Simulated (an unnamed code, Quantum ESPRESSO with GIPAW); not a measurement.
# 7Li and 1H NMR of substituted Li6ZnO4

Aim: build a small model, relax it by DFT, and compute the NMR parameters of every atom, sorted by its surroundings. The system is ZnHLi13O8, made from Li6ZnO4: one Zn replaced by Li, one H put on a neighbouring O.

## (1) DFT relaxation

NMR parameters follow bond lengths and angles closely, so the start is relaxed by DFT first. Cell and atoms are free. D3 dispersion is added for the weak contacts.

This step: DFT, PBEsol-D3(BJ), plane waves, PAW, scalar-relativistic, relaxation; PAW set soft_1 (unnamed code).

Contents of input.yaml:

```yaml
crystal:
  lattice:
    - [6.47904, 0.0, 0.0]
    - [0.0, 6.47904, 0.0]
    - [0.0, 0.0, 4.606908]
  atoms:
    - { symbol: Zn, position: [0.999612, 0.993302, 0.494553] }
    - { symbol: H, position: [0.634539, 0.520698, 0.303685] }
    - { symbol: Li, position: [0.49554, 0.493755, 0.995698] }
    - { symbol: Li, position: [0.788449, 0.216467, 0.012279] }
    - { symbol: Li, position: [0.010401, 0.495775, 0.95656] }
    - { symbol: Li, position: [0.501681, 0.999052, 0.534418] }
    - { symbol: Li, position: [0.715044, 0.718254, 0.50588] }
    - { symbol: Li, position: [0.28291, 0.275911, 0.497118] }
    - { symbol: Li, position: [0.228441, 0.779733, 0.995759] }
    - { symbol: Li, position: [0.720935, 0.276754, 0.49687] }
    - { symbol: Li, position: [0.776956, 0.783539, 0.989931] }
    - { symbol: Li, position: [0.219667, 0.215894, 0.003904] }
    - { symbol: Li, position: [0.280515, 0.716395, 0.502106] }
    - { symbol: Li, position: [0.50199, 0.999999, 0.039283] }
    - { symbol: Li, position: [0.999784, 0.494599, 0.461309] }
    - { symbol: O, position: [0.758578, 0.502516, 0.212733] }
    - { symbol: O, position: [0.262392, 0.996698, 0.305923] }
    - { symbol: O, position: [0.49754, 0.759978, 0.785699] }
    - { symbol: O, position: [0.006344, 0.733259, 0.714397] }
    - { symbol: O, position: [0.998338, 0.264918, 0.720232] }
    - { symbol: O, position: [0.237582, 0.505088, 0.219774] }
    - { symbol: O, position: [0.499093, 0.2354, 0.78177] }
    - { symbol: O, position: [0.734315, 0.997284, 0.294787] }
  symmetry: { detect: false }
kpoints:
  mp_grid: { grid: [2, 2, 2] }
scf:
  occupations: { method: fermi_dirac, width: 0.05 }
hamiltonian:
  xc: pbesol
  dispersion: d3bj
  pseudopotentials: { kind: paw, paw: { folder: soft_1 }, xc_functional: pbe }
output:
  forces: true
  stress: true
relax:
  f_tol: 0.03
  max_steps: 100
  escape_saddle: false
  cell: { stress_tol: 0.3, fix: [] }
```

Run with:

```
dft run input.yaml --threads 4 --pin off --max-ram 14336MiB --backend cpu --events-out ev --progress --plain --runs-dir out
```

Numbers of over 12 decimals in the logs are rounded to 6 here.

Output:

```text
Engine: dft, aarch64-unknown-linux-gnu
Pseudopotentials: kind: paw
Pseudopotential: Zn, paw, valence charge 12, recommended cutoff 420 eV (normal), soft_1/Zn.paw
Pseudopotential: H, paw, valence charge 1, recommended cutoff 420 eV (normal), soft_1/H.paw
Pseudopotential: Li, paw, valence charge 3, recommended cutoff 420 eV (normal), soft_1/Li.paw
Pseudopotential: O, paw, valence charge 6, recommended cutoff 420 eV (normal), soft_1/O.paw
Functional definition: PBEsol
  exchange = pbesol_x
  correlation = pbesol_c
Crystal: 23 atoms, lattice volume = 193.389 Å³
Basis set: ecut = 420 eV, 3803 PW (Γ), exchange–correlation on 90×90×64 points (8 copies of the dense FFT grid, shifted against one another)
Bands: 73, of which v1, the nominal top of the filled ones, is band 50 counted from 1 (49 counted from 0)
Symmetry: 1 space group operations
k-points: 8
Non-local potential: Zn, projectors of the file, l = 0: 2, l = 1: 2, l = 2: 3, l = 3: 1
Non-local potential: H, projectors of the file, l = 0: 2, l = 1: 1
Non-local potential: Li, projectors of the file, l = 0: 3, l = 1: 2, l = 2: 1
Non-local potential: O, projectors of the file, l = 0: 2, l = 1: 2, l = 2: 1
PAW form: soft (Blöchl's): semilocal exchange-correlation on the pseudo side does not see the compensation charge
PAW frozen core: Zn, regenerated for the run's functional, and the local potential with it (the file was generated under x = pbe(κ = 0.804, μ = 0.219515), c = pbe(β = 0.066725))
PAW frozen core: O, regenerated for the run's functional, and the local potential with it (the file was generated under x = pbe(κ = 0.804, μ = 0.219515), c = pbe(β = 0.066725))
PAW one-centre angular grid: Zn, 590 points (default); XC on 64 Gauss nodes
PAW one-centre angular grid: H, 110 points (default); XC on 64 Gauss nodes
PAW one-centre angular grid: Li, 110 points (default); XC on 64 Gauss nodes
PAW one-centre angular grid: O, 110 points (default); XC on 64 Gauss nodes
Initial density: superposition of atomic densities (chi_scale 0.1, normalization cell, long waves kept (reshape's long-wave potential 0.28 eV rms))
Initial wavefunctions: pseudopotential atomic-orbital guess
Functional: x = pbesol(κ = 0.804, μ = 0.123457), c = pbesol(β = 0.046)
SCF iter   1: F=—  HF=-10448.775467 eV  |F-HF|=—  |Δ(HF+E_count)|=         —  Δρ=8.25e-2  dr2=9.58e0  ethr=3.10e-3  ⟨swp⟩=6.8  Hψ=2668  notcnv=0  defer=63
preconditioner: auto → Resta (q_TF=auto, 2.444 Å⁻¹)  ε∞=3.2  [insulator: Δε(μ)=4.318 eV  Ē_g=15.509 eV  σ=0.050 eV  W_gap=1.00  n_scr=46 (ndim 8)  ℏωp=23.0 eV  f_vac=0.000  D(μ)=0.00/eV (n_scr^D=0)  ε∞_Penn≈3.2]
SCF iter   2: F=—  HF=-10446.828428 eV  |F-HF|=—  |Δ(HF+E_count)|=    1.95e0  Δρ=3.03e-2  dr2=2.44e0  ethr=3.10e-3  ⟨swp⟩=2.5  Hψ=959  notcnv=0  defer=125
SCF iter   3: F=—  HF=-10446.450098 eV  |F-HF|=—  |Δ(HF+E_count)|=   3.78e-1  Δρ=1.62e-2  dr2=6.37e-1  ethr=2.44e-3  ⟨swp⟩=2.0  Hψ=955  notcnv=0  defer=125
SCF iter   4: F=—  HF=-10446.365191 eV  |F-HF|=—  |Δ(HF+E_count)|=   8.49e-2  Δρ=7.60e-3  dr2=8.15e-2  ethr=6.37e-4  ⟨swp⟩=2.1  Hψ=956  notcnv=0  defer=125
SCF iter   5: F=—  HF=-10446.357220 eV  |F-HF|=—  |Δ(HF+E_count)|=   7.97e-3  Δρ=2.87e-3  dr2=9.49e-3  ethr=8.15e-5  ⟨swp⟩=2.2  Hψ=958  notcnv=0  defer=124
SCF iter   6: F=—  HF=-10446.356093 eV  |F-HF|=—  |Δ(HF+E_count)|=   1.13e-3  Δρ=1.03e-3  dr2=1.41e-3  ethr=9.49e-6  ⟨swp⟩=2.2  Hψ=686  notcnv=0  defer=124
SCF iter   7: F=—  HF=-10446.356001 eV  |F-HF|=—  |Δ(HF+E_count)|=   9.16e-5  Δρ=3.00e-4  dr2=1.04e-4  ethr=1.41e-6  ⟨swp⟩=2.0  Hψ=680  notcnv=0  defer=124
SCF iter   8: F=—  HF=-10446.355993 eV  |F-HF|=—  |Δ(HF+E_count)|=   8.27e-6  Δρ=7.87e-5  dr2=8.37e-6  ethr=1.04e-7  ⟨swp⟩=2.0  Hψ=688  notcnv=0  defer=124
SCF iter   9: F=—  HF=-10446.355886 eV  |F-HF|=—  |Δ(HF+E_count)|=   1.07e-4  Δρ=1.17e-5  dr2=2.24e-7  ethr=8.37e-9  ⟨swp⟩=2.1  Hψ=699  notcnv=0  defer=124
[...]
basis re-selected at this cell: Δ(F+E_penalty+E_count) = +1.239e-2 eV, ΔP = -0.118 GPa vs the last step (what re-selecting the basis moved, of the pressure what is left beyond the Pulay correction that the steps carried, after the strain that the cell walked since its last selection, with what the two solves' SCF thresholds leave and, on support functions, any second-order correction that the steps lacked; it is no m [...]
SCF converged after 6 iterations
Free energy (F): -10447.468559 eV
Harris-Foulkes:  -10447.468559 eV  (|F-HF|=2.18e-11)
Internal energy: -10447.468559 eV  (E = F + TS)
E sigma→0 (E₀):  -10447.468559 eV
Fermi energy:    5.716798 eV
--- Per-component energies (eV) ---
  E_band       = -1117.369153
  E_kinetic    = 1751.216995
  E_local      = -6583.724166  (includes V_loc(G=0)·N_el)
  E_nonlocal   = 1000.148876
  E_hartree    = 2329.820419
  E_xc         = -781.854406
  E_vxc        = -957.574901  (∫ρ·V_xc dr)
  E_paw        = -3414.788343  (= ΣΔE_a)
  E_vpaw       = -987.084812  (= ΣTr[D̂ρ^β])
  E_aug_tail   = 0.008320  (compensation charges beyond the density's cutoff)
  E_ewald      = -4744.623267
  E_disp       = -4.752646  (pairwise vdW)
  E_core_change = 1.079659  (= ΣΔE_core)
  E_smearing   = -0.000000  (= −TS)
  E_closure    = -0.000000  (closes the sum)
  Σ components = -10447.468559   (vs F -10447.468559, Δ=0.00e0)
--- Forces (eV/Å), atoms counted from 1 ---
  atom   1  Zn     0.00243790    -0.00024068    -0.00215580
  atom   2  H     -0.00702361     0.00003268     0.00310735
  atom   3  Li     0.00172028    -0.00009565    -0.00189149
  atom   4  Li    -0.00166001     0.00163795     0.00008230
  atom   5  Li    -0.00168944     0.00005734    -0.00121396
  atom   6  Li    -0.00098497    -0.00002147    -0.00033704
  atom   7  Li     0.00119781    -0.00097820     0.00048029
  atom   8  Li     0.00087804     0.00199179    -0.00075670
  atom   9  Li     0.00183647    -0.00048637    -0.00023161
  atom  10  Li     0.00122493     0.00099182     0.00047778
  atom  11  Li    -0.00165947    -0.00167781     0.00013734
  atom  12  Li     0.00183180     0.00046585    -0.00028957
  atom  13  Li     0.00080001    -0.00195765    -0.00080078
  atom  14  Li     0.00018185     0.00002296    -0.00030896
[...]
atom  19  O      0.00014375    -0.00105229     0.00064178
  atom  20  O      0.00016189     0.00116263     0.00080476
  atom  21  O     -0.00259693    -0.00005808     0.00097274
  atom  22  O     -0.00126456    -0.00427920     0.00163208
  atom  23  O     -0.00574523     0.00008670    -0.00189017
  max |Σ_I F_I| component: 2.19e-6 eV/Å
--- Stress (GPa, compression-positive) ---
       -0.174542      -0.000126       0.021923
       -0.000126      -0.060453       0.000490
        0.021922       0.000490      -0.072865
  P = ⅓ Tr σ = -0.1026 GPa (-1.026 kbar)
--- Relaxed structure (6 steps of the walk, 6 accepted, 1 SCFs on fresh bases) ---
  F+E_penalty+E_count = -10447.46855946 eV   max|allowed force component| = 1.083e-2 eV/Å   (the final SCF, on the basis selected at the relaxed cell)
  cell:  # Å, volume = 185.9557 Å³
    - [6.259733, 6.747386104816856e-6, 0.039373]
    - [6.747386104816856e-6, 6.477658, -1.98786075066329e-5]
    - [0.027996, -1.4134642779048616e-5, 4.586193]
  atoms:
    - { symbol: Zn, position: [1.009933, 0.998927, 0.513311] }
    - { symbol: H, position: [0.590597, 0.498924, 0.293143] }
    - { symbol: Li, position: [0.474010, 0.498927, 0.923173] }
    - { symbol: Li, position: [0.771798, 0.217379, 0.00200062] }
    - { symbol: Li, position: [0.00924521, 0.498924, 0.963729] }
    - { symbol: Li, position: [0.498127, 0.998924, 0.544480] }
    - { symbol: Li, position: [0.729745, 0.737420, 0.519058] }
    - { symbol: Li, position: [0.290043, 0.279895, 0.495137] }
    - { symbol: Li, position: [0.231299, 0.776995, 1.001668] }
    - { symbol: Li, position: [0.729741, 0.260430, 0.519061] }
    - { symbol: Li, position: [0.771799, 0.780472, 1.001997] }
    - { symbol: Li, position: [0.231301, 0.220855, 0.00167114] }
    - { symbol: Li, position: [0.290045, 0.717954, 0.495136] }
    - { symbol: Li, position: [0.502764, 0.998923, 0.036786] }
    - { symbol: Li, position: [1.006365, 0.498925, 0.472428] }
    - { symbol: O, position: [0.745430, 0.498926, 0.243444] }
    - { symbol: O, position: [0.267719, 0.998923, 0.280617] }
    - { symbol: O, position: [0.504124, 0.764357, 0.780089] }
    - { symbol: O, position: [0.00105118, 0.732678, 0.726306] }
    - { symbol: O, position: [1.001050, 0.265173, 0.726303] }
    - { symbol: O, position: [0.246430, 0.498925, 0.220171] }
    - { symbol: O, position: [0.504123, 0.233491, 0.780091] }
    - { symbol: O, position: [0.743908, 0.998923, 0.284868] }
```

Elapsed: 16 s, on 4 threads of Arm Neoverse V1, shared host; peak memory 0.67 GiB.

The steps of the relaxation:

| step | energy less that of the first step (eV) | largest force component (eV/Å) | pressure (GPa) | volume (Å³) |
| --- | --- | --- | --- | --- |
| 1 | 0.0000 | 3.6503 | -1.78 | 193.39 |
| 2 | -0.7337 | 1.2236 | -1.63 | 190.76 |
| 3 | -1.0875 | 0.2201 | 0.17 | 185.63 |
| 4 | -1.1211 | 0.0842 | 0.16 | 185.76 |
| 5 | -1.1245 | 0.0345 | -0.06 | 186.08 |
| 6 | -1.1251 | 0.0099 | 0.02 | 185.96 |
| 7* | -1.1127 | 0.0108 | -0.10 | 185.96 |

Relaxation steps marked * repeat the geometry before them on a plane-wave basis chosen anew for their cell, so energy and pressure can jump there.

| cell as run | before | after | change |
| --- | --- | --- | --- |
| a (Å) | 6.479 | 6.260 | -3.4 % |
| b (Å) | 6.479 | 6.478 | -0.0 % |
| c (Å) | 4.607 | 4.586 | -0.4 % |
| β (°) | 90.00 | 89.29 | -0.8 % |
| volume (Å³/atom) | 8.41 | 8.09 | -3.8 % |

The atoms that moved most (Å, as changes of fractional coordinates times the final cell):

| atom | dx | dy | dz | length |
| --- | --- | --- | --- | --- |
| Li3 | -0.137 | 0.034 | -0.333 | 0.362 |
| H2 | -0.275 | -0.141 | -0.050 | 0.313 |
| Li7 | 0.092 | 0.124 | 0.061 | 0.166 |
| O16 | -0.081 | -0.023 | 0.140 | 0.164 |
| Li10 | 0.056 | -0.106 | 0.102 | 0.157 |
| O17 | 0.033 | 0.014 | -0.116 | 0.121 |
| Li4 | -0.105 | 0.006 | -0.048 | 0.115 |
| Zn1 | 0.065 | 0.036 | 0.086 | 0.114 |

Final coordinates:

```
Zn H Li O
1.0
     6.25973    0.00001    0.03937
     0.00001    6.47766   -0.00002
     0.02800   -0.00001    4.58619
Zn H Li O
1 1 13 8
Direct
  0.00993 0.99893 0.51331
  0.59060 0.49892 0.29314
  0.47401 0.49893 0.92317
  0.77180 0.21738 0.00200
  0.00925 0.49892 0.96373
  0.49813 0.99892 0.54448
  0.72974 0.73742 0.51906
  0.29004 0.27989 0.49514
  0.23130 0.77700 0.00167
  0.72974 0.26043 0.51906
  0.77180 0.78047 0.00200
  0.23130 0.22086 0.00167
  0.29005 0.71795 0.49514
  0.50276 0.99892 0.03679
  0.00636 0.49892 0.47243
  0.74543 0.49893 0.24344
  0.26772 0.99892 0.28062
  0.50412 0.76436 0.78009
  0.00105 0.73268 0.72631
  0.00105 0.26517 0.72630
  0.24643 0.49892 0.22017
  0.50412 0.23349 0.78009
  0.74391 0.99892 0.28487
```

## (2) Field gradients

Quadrupolar couplings follow from the ground-state density, with its shape near the nuclei restored by PAW, so they come from a single point.

This step: DFT, PBEsol, plane waves, PAW, scalar-relativistic, field gradients; PAW set soft_1, on the relaxed atoms.

Contents of input.yaml:

```yaml
crystal:
  lattice:
    - [6.25973324, 6.75e-06, 0.03937273]
    - [6.75e-06, 6.47765822, -1.988e-05]
    - [0.0279959, -1.413e-05, 4.58619271]
  atoms:
    - { symbol: Zn, position: [1.00993265, 0.99892725, 0.51331089] }
    - { symbol: H, position: [0.59059736, 0.49892395, 0.29314274] }
[... 15 atom lines left out ...]
    - { symbol: O, position: [0.50412424, 0.76435655, 0.78008898] }
    - { symbol: O, position: [0.00105118, 0.73267777, 0.72630556] }
    - { symbol: O, position: [1.00104989, 0.26517273, 0.72630327] }
    - { symbol: O, position: [0.24642999, 0.49892467, 0.22017062] }
    - { symbol: O, position: [0.50412332, 0.23349056, 0.78009136] }
    - { symbol: O, position: [0.74390773, 0.99892342, 0.28486814] }
  symmetry: { detect: false }
kpoints:
  mp_grid: { grid: [3, 3, 3] }
scf:
  occupations: { method: fixed }
hamiltonian:
  xc: pbesol
  pseudopotentials:
    kind: paw
    frozen_core: stored
    paw: { folder: soft_1 }
    xc_functional: pbe
output:
  forces: true
  stress: true
  efg:
    quadrupole_moments_barn: { Zn: 0.122, H: 0.00285783, Li: -0.0401, O: -0.02558 }
  write_density: true
  write_potential: true
  elf: true
  volumetric_format: npy
```

Output:

```text
[... set-up, SCF cycles and energies left out ...]
--- PAW observables at the nuclei: V_zz in 10²¹ V/m², potentials from the cell's mean, atoms counted from 1 ---
  atom   1  Zn V_zz =    +3.083554   η = 0.5919   by run symmetry: not_imposed   C_q = +9.0963 MHz
            electrostatic potential = -3939.918231 V   contact ρ = none
  atom   2  H  V_zz =    +3.394137   η = 0.0344   by run symmetry: not_imposed   C_q = +0.2345 MHz
            electrostatic potential = -35.639292 V   contact ρ = none
  atom   3  Li V_zz =    +0.443068   η = 0.7000   by run symmetry: not_imposed   C_q = -0.4296 MHz
            electrostatic potential = -168.134500 V   contact ρ = none
  atom   4  Li V_zz =    +0.250971   η = 0.2110   by run symmetry: not_imposed   C_q = -0.2433 MHz
            electrostatic potential = -167.429058 V   contact ρ = none
  atom   5  Li V_zz =    +0.219616   η = 0.4920   by run symmetry: not_imposed   C_q = -0.2129 MHz
            electrostatic potential = -167.407580 V   contact ρ = none
  atom   6  Li V_zz =    +0.075649   η = 0.8203   by run symmetry: not_imposed   C_q = -0.0734 MHz
            electrostatic potential = -168.524059 V   contact ρ = none
  atom   7  Li V_zz =    -0.185614   η = 0.6927   by run symmetry: not_imposed   C_q = +0.1800 MHz
            electrostatic potential = -167.534745 V   contact ρ = none
  atom   8  Li V_zz =    -0.241161   η = 0.5128   by run symmetry: not_imposed   C_q = +0.2338 MHz
            electrostatic potential = -167.673805 V   contact ρ = none
  atom   9  Li V_zz =    +0.113045   η = 0.4219   by run symmetry: not_imposed   C_q = -0.1096 MHz
            electrostatic potential = -167.780499 V   contact ρ = none
  atom  10  Li V_zz =    -0.185630   η = 0.6927   by run symmetry: not_imposed   C_q = +0.1800 MHz
            electrostatic potential = -167.534660 V   contact ρ = none
  atom  11  Li V_zz =    +0.250991   η = 0.2110   by run symmetry: not_imposed   C_q = -0.2434 MHz
            electrostatic potential = -167.429154 V   contact ρ = none
  atom  12  Li V_zz =    +0.113019   η = 0.4217   by run symmetry: not_imposed   C_q = -0.1096 MHz
            electrostatic potential = -167.780434 V   contact ρ = none
  atom  13  Li V_zz =    -0.241170   η = 0.5129   by run symmetry: not_imposed   C_q = +0.2338 MHz
            electrostatic potential = -167.673903 V   contact ρ = none
  atom  14  Li V_zz =    +0.113128   η = 0.6479   by run symmetry: not_imposed   C_q = -0.1097 MHz
            electrostatic potential = -168.199318 V   contact ρ = none
  atom  15  Li V_zz =    +0.184788   η = 0.3689   by run symmetry: not_imposed   C_q = -0.1792 MHz
            electrostatic potential = -167.674241 V   contact ρ = none
  atom  16  O  V_zz =   +12.764508   η = 0.0769   by run symmetry: not_imposed   C_q = -7.8951 MHz
            electrostatic potential = -617.844470 V   contact ρ = none
  atom  17  O  V_zz =    +3.838103   η = 0.3237   by run symmetry: not_imposed   C_q = -2.3739 MHz
            electrostatic potential = -619.615973 V   contact ρ = none
  atom  18  O  V_zz =    -1.293674   η = 0.6734   by run symmetry: not_imposed   C_q = +0.8002 MHz
            electrostatic potential = -620.237269 V   contact ρ = none
  atom  19  O  V_zz =    +4.299845   η = 0.0934   by run symmetry: not_imposed   C_q = -2.6595 MHz
            electrostatic potential = -619.400297 V   contact ρ = none
  atom  20  O  V_zz =    +4.299670   η = 0.0934   by run symmetry: not_imposed   C_q = -2.6594 MHz
            electrostatic potential = -619.400217 V   contact ρ = none
  atom  21  O  V_zz =    +1.633748   η = 0.4325   by run symmetry: not_imposed   C_q = -1.0105 MHz
            electrostatic potential = -619.928704 V   contact ρ = none
  atom  22  O  V_zz =    -1.293733   η = 0.6736   by run symmetry: not_imposed   C_q = +0.8002 MHz
            electrostatic potential = -620.237250 V   contact ρ = none
  atom  23  O  V_zz =    +3.912115   η = 0.3655   by run symmetry: not_imposed   C_q = -2.4197 MHz
            electrostatic potential = -619.519689 V   contact ρ = none
--- Band table (eV; the first three rows and the last of 14) ---
[...]
```

The job ended after 13 s (4 threads; peak memory 0.64 GiB; 52 s of CPU time).

The largest coupling is 9.1 MHz, on Zn1 (Zn[4]).

[end of part 1 of 2]

[Banner, clock, file and message-heading lines were taken out of the pw.x and gipaw.x logs.]

[Logs are printed without paths, hosts, clocks, repeated set-up lines and the standing remarks that a program may print on its own settings, such as how far it seeks lower states.]

[Hosts, paths, dates, database ids (printed as entryN), source tags and the programs' standing remarks are cut or masked in the printed files.]

[Where a shifted k mesh is named, it is that of the shielding runs; field gradients and relaxations by the unnamed code can have run on the unshifted mesh.]

[This study's Quantum ESPRESSO runs used a patched development version (8.0dev).]
